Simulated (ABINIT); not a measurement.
## Quasiparticle gap of LaAlH6 (R-3m) in ABINIT

Aim: the G0W0 gap of LaAlH6 (R-3m) on PBEsol, step by step.

Program: ABINIT 10.8.3. Level of theory: PBEsol and many-body steps on it, plane waves. Results are calculated unless marked as measured.

Most raw output is cut from this account.

### Step 1. The starting structure

Symmetry: R-3m, No. 166, trigonal system. The conventional cell has a = 6.516 Å, b = 6.516 Å, c = 6.291 Å, α = 90.00°, β = 90.00°, γ = 120.00°. La has 12 H at 2.44 Å nearest. Nearest to Al lie 6 H at 1.72 Å. H has 1 Al at 1.72 Å and 5 H at 2.29 to 2.44 Å and 2 La at 2.44 Å nearest. Farther neighbours are not listed.

The cell and positions are those that the Materials Project relaxed with its own functionals (PBE, PBE+U or r2SCAN), kept fixed. Spin-orbit coupling is left out unless a step names it.

### Step 2. Ground state

This step: ABINIT 10.8.3; DFT, PBEsol, plane waves, norm-conserving pseudopotentials.

The ground-state density comes first.

The input, run.abi:

```
acell 3*1.0 Angstrom
rprim 
  3.258000458606 1.881007441796 2.097130288200
  -3.258000458606 1.881007441796 2.097130288200
  -0.000000000000 -3.762014883593 2.097130288200
ntypat 3
znucl 57 13 1
natom 8
typat 1 2 3 3 3 3 3 3
xred 
  0.500000000000 0.500000000000 0.500000000000
  0.000000000000 0.000000000000 0.000000000000
  0.939950120000 0.291822870000 0.291822870000
  0.291822870000 0.939950120000 0.291822870000
  0.291822870000 0.291822870000 0.939950120000
  0.060049880000 0.708177130000 0.708177130000
  0.708177130000 0.060049880000 0.708177130000
  0.708177130000 0.708177130000 0.060049880000
pp_dirpath "pseudos"
pseudos "La.upf, Al.upf, H.upf"
ecut 50
ngkpt 6 6 6
nshiftk 1
shiftk 0 0 0
kptopt 1
chksymbreak 0
nband 18
occopt 1
tolvrs 1e-10
nstep 60
prtwf 0
optforces 0
optstress 0
indata_prefix "in"
outdata_prefix "out"
tmpdata_prefix "tmp"
```

Run with:

```bash
OMP_NUM_THREADS=1 mpirun -n 4 abinit run.abi > log
```

It took 99 s on 4 MPI ranks of Arm Neoverse V2, shared host; peak memory 0.47 GiB; 6.6 min of CPU time.

This step gave:

```
total energy               : -1115.2850 eV
gap                        : 2.302 eV
k of the valence top       : 0.5, 0, 0
k of the conduction bottom : 0, 0, 0
least direct gap           : 2.916 eV
```

The gap is indirect, with the least direct gap 0.61 eV higher.

### Step 3. Empty states on the mesh, 2×2×2 mesh, 45 bands

The sums over transitions need many empty states on a uniform mesh; this step solves for them.

run.abi: that of step 2 with these lines changed.

```diff
@@ -21,3 +21,3 @@
 ecut 50
-ngkpt 6 6 6
+ngkpt 2 2 2
 nshiftk 1
@@ -26,9 +26,10 @@
 chksymbreak 0
-nband 18
-occopt 1
-tolvrs 1e-10
+iscf -2
+irdden 1
+istwfk *1
+nband 45
+nbdbuf 4
+tolwfr 1e-09
 nstep 60
-prtwf 0
-optforces 0
-optstress 0
+prtvol 0
 indata_prefix "in"
```

Elapsed: 12 s, on 4 MPI ranks; peak memory 0.35 GiB.

This step gave:

```
gap                                                           : 2.302 eV
k of the valence top                                          : 0.5, 0, 0
k of the conduction bottom                                    : 0, 0, 0
least direct gap                                              : 3.039 eV
k points computed                                             : 4
lowest point of the top converged band, above the valence top : 21.17 eV
```

On this mesh the gap is 2.302 eV.

### Step 4. Screening, 2×2×2 mesh, 41 bands, screening to 87.1 eV

The RPA dielectric matrix is built and inverted for each q.

This step: RPA screening on PBEsol, plane waves, norm-conserving pseudopotentials.

run.abi: that of step 3 with these lines changed.

```diff
@@ -26,10 +26,11 @@
 chksymbreak 0
-iscf -2
-irdden 1
 istwfk *1
-nband 45
-nbdbuf 4
-tolwfr 1e-09
-nstep 60
-prtvol 0
+occopt 1
+irdwfk 1
+optdriver 3
+nband 41
+ecuteps 3.2
+inclvkb 2
+awtr 1
+symchi 1
 indata_prefix "in"
```

It took 5.1 s on 4 MPI ranks; peak memory 0.98 GiB.

This step gave:

```yaml
eps_infinity_with_local_fields_on_this_mesh_along_the_program_s_q_direction: 8.081
the_same_without_local_fields: 8.985
plasma_frequency: 18.91 eV
plane_waves_in_the_screening_matrix: 135
```

Local fields lower ε∞ by 10 %. On a Γ-centred mesh this coarse the value itself is usually too large, while a short band sum pulls it down.

### Step 5. Self-energy, 2×2×2 mesh, 41 bands, screening to 87.1 eV

The self-energy is evaluated for the states that the input lists, and the levels follow from it, in one-shot runs by the linearised quasiparticle equation.

This step: G0W0 on PBEsol, plane waves, norm-conserving pseudopotentials.

run.abi: that of step 4 with these lines changed.

```diff
@@ -29,8 +29,19 @@
 irdwfk 1
-optdriver 3
+optdriver 4
 nband 41
+gwcalctyp 0
+ecutsigx 50
+symsigma 1
+nkptgw 3
+kptgw 
+  0.5000000000 0.0000000000 0.0000000000
+  0.0000000000 0.0000000000 0.0000000000
+  0.5000000000 0.5000000000 0.0000000000
+bdgw 
+  9 12
+  8 12
+  9 12
 ecuteps 3.2
-inclvkb 2
-awtr 1
-symchi 1
+irdscr 1
+ppmodel 1
 indata_prefix "in"
```

Wall time 3.9 s (4 MPI ranks); peak memory 0.69 GiB; 15 s of CPU time.

This step gave:

* G0W0 gap on the points computed: 3.307 eV
* starting gap on the mesh: 2.302 eV
* k of the valence top: 0.5, 0, 0
* k of the conduction bottom: 0.5, 0.5, 0
* Z at the valence top: 0.785
* Z at the conduction bottom: 0.811
* least direct G0W0 gap on the computed points: 3.99 eV

The gap on the mesh goes from 2.30 eV to 3.31 eV, a correction of +1.00 eV.

Limits: finite bands, cutoff and mesh; no spin-orbit coupling; coarse k mesh. v1 is the top filled band, c1 the lowest empty one. The levels before and after the correction (eV, zero at the valence-band top of each column):

```
           conduction bottom  valence top
Kohn-Sham               2.30         0.00
     G0W0               3.31         0.00
```

```
                    level  energy (eV)
Kohn-Sham    (0.5 0 0) v2       -0.346
Kohn-Sham    (0.5 0 0) v1        0.000
Kohn-Sham    (0.5 0 0) c1        3.078
Kohn-Sham    (0.5 0 0) c2        3.218
Kohn-Sham  (0.5 0.5 0) v2       -1.327
Kohn-Sham  (0.5 0.5 0) v1       -0.657
Kohn-Sham  (0.5 0.5 0) c1        2.381
Kohn-Sham  (0.5 0.5 0) c2        3.264
     G0W0    (0.5 0 0) v2       -0.387
     G0W0    (0.5 0 0) v1        0.000
     G0W0    (0.5 0 0) c1        3.990
     G0W0    (0.5 0 0) c2        6.298
     G0W0  (0.5 0.5 0) v2       -1.615
     G0W0  (0.5 0.5 0) v1       -0.911
     G0W0  (0.5 0.5 0) c1        3.307
     G0W0  (0.5 0.5 0) c2        6.583
```

### Step 6. Where the time went

Times are wall times on 4 MPI ranks of Arm Neoverse V2, shared host, good to a factor of about two.

```
                    step   time  share  memory (GiB)
            ground state   99 s   83 %          0.47
empty states on the mesh   12 s   10 %          0.35
               screening  5.1 s    4 %          0.98
             self-energy  3.9 s    3 %          0.69
```

### Step 7. What came out

```
PBEsol gap           : 2.30 eV, indirect
G0W0 gap on the mesh : 3.31 eV
GW settings          : 2×2×2 mesh, 41 bands, screening to 87.1 eV, Godby-Needs plasmon pole
known limits         : not at the basis limit; no spin-orbit coupling; coarse k mesh
```

**Reading.** G0W0 moves the gap on the mesh from 2.30 eV to 3.31 eV (+1.00 eV), with Z of 0.79 and 0.81 at the edges. Local fields lower the RPA ε∞ on this mesh from 8.98 to 8.08; a Γ-centred mesh this coarse tends to raise both, most where the direct gap is narrow, while a short band sum lowers them. Only 3 of the mesh's irreducible points were corrected, so a valley elsewhere could overtake. The dearest step here is «ground state». Bands and cutoff are finite, so the gap is not at the basis limit. The miss can reach some tenths of an eV and take either sign; the mesh is an error of its own. In the G0W0 run levels were corrected at 3 k points alone, so a gap called «on the mesh» is the least over those, and an edge elsewhere would be missed. The 2×2×2 mesh is coarse for this cell, which bears on the long-range parts of exchange and screening. The many-body steps are scalar-relativistic: spin-orbit coupling is not in them.

[Paths, hosts, dates, memory and timing lines, banners, echoed tables and standing remarks are left out of the program output.]

[Logs are printed without paths, hosts, clocks, repeated set-up lines and the standing remarks that a program may print on its own settings, such as how far it seeks lower states.]

[Runs of the session that timed out or met a known fault of the program may be left out.]

[Hosts, paths, dates, database ids (printed as entryN), source tags and the programs' standing remarks are cut or masked in the printed files.]

[G0W0 gaps are taken among the corrected bands and points alone; a level outside them can change the order at an edge.]

[Where the unnamed code stands beside ABINIT at settings called matched, ABINIT's density can come from a denser mesh and the files from another edition; pairs whose starting gaps differed by over 0.03 eV were left out, so agreement reads better than it is.]
